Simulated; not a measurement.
Computed results, one entry a study.

### MgB2 (P6/mmm): phonons and vibrational spectra

It takes space group P6/mmm (No. 191, hexagonal). Conventional cell: a = 3.062 Å, b = 3.062 Å, c = 3.505 Å, α = 90.00°, β = 90.00°, γ = 120.00°. Nearest to Mg lie 12 B at 2.49 Å. B has 3 B at 1.77 Å and 6 Mg at 2.49 Å nearest. Farther neighbours are not listed.

```
Mg B
1.0
     3.06163    0.00000    0.00000
    -1.53082    2.65145    0.00000
     0.00000    0.00000    3.50474
Mg B
1 2
Cartesian
  0.0000 0.0000 0.0000
  0.0000 1.7676 1.7524
  1.5308 0.8838 1.7524
```

- method: DFT PBEsol, scalar-relativistic, plane waves, PAW
- program: unnamed code
- settings of one run: cutoff 420 eV, 15×15×12 k-mesh, 3×3×2 q-mesh, Methfessel-Paxton occupations, smearing width 0.15 eV
- cost: 4 runs, 1.8 min in all on 4 threads of Arm Neoverse V2, shared host (the runs of this entry)
- notes: The program’s warnings: eigensolver not converged and phonon interpolation lacks quadrupole term. With no gap, or one that is small against the smearing, the frequencies hang on the k mesh and the smearing, most of all near Kohn anomalies. A phonon run warned that its eigensolver left some bands unconverged in a pass. The q mesh stands for a supercell only 7.0 Å across, so branches between the solved wavevectors are rough. These are harmonic frequencies at zero temperature: anharmonic shifts, linewidths and thermal expansion are left out.
- space group after relaxation (within 0.01 Å): P6/mmm
- volume per atom: 9.48 Å³
- electronic character: no gap on this mesh
- highest optical mode at the zone centre (no LO-TO term): 692 cm⁻¹
- lowest optical zone-centre mode: 339 cm⁻¹
- lowest mode on the q mesh (acoustic modes at Γ apart): 221 cm⁻¹
- highest frequency on the path or at a solved wavevector: 817 cm⁻¹
- zero-point energy per atom: 89.7 meV
- heat capacity at 300 K: 16.2 J/(mol atoms K)
- vibrational entropy at 300 K: 11.7 J/(mol atoms K)
- Debye temperature (second moment): 968 K
- imaginary modes on the 3×3×2 q mesh: none

The structure is a minimum as far as tested: no mode is imaginary at the 6 irreducible wavevectors of the 3×3×2 mesh, and the softest away from the acoustic zeros lies at 221 cm⁻¹. The optical modes at Γ span 339 to 692 cm⁻¹.

[Logs are printed without paths, hosts, clocks, repeated set-up lines and the standing remarks that a program may print on its own settings, such as how far it seeks lower states.]

[Hosts, paths, dates, database ids (printed as entryN), source tags and the programs' standing remarks are cut or masked in the printed files.]
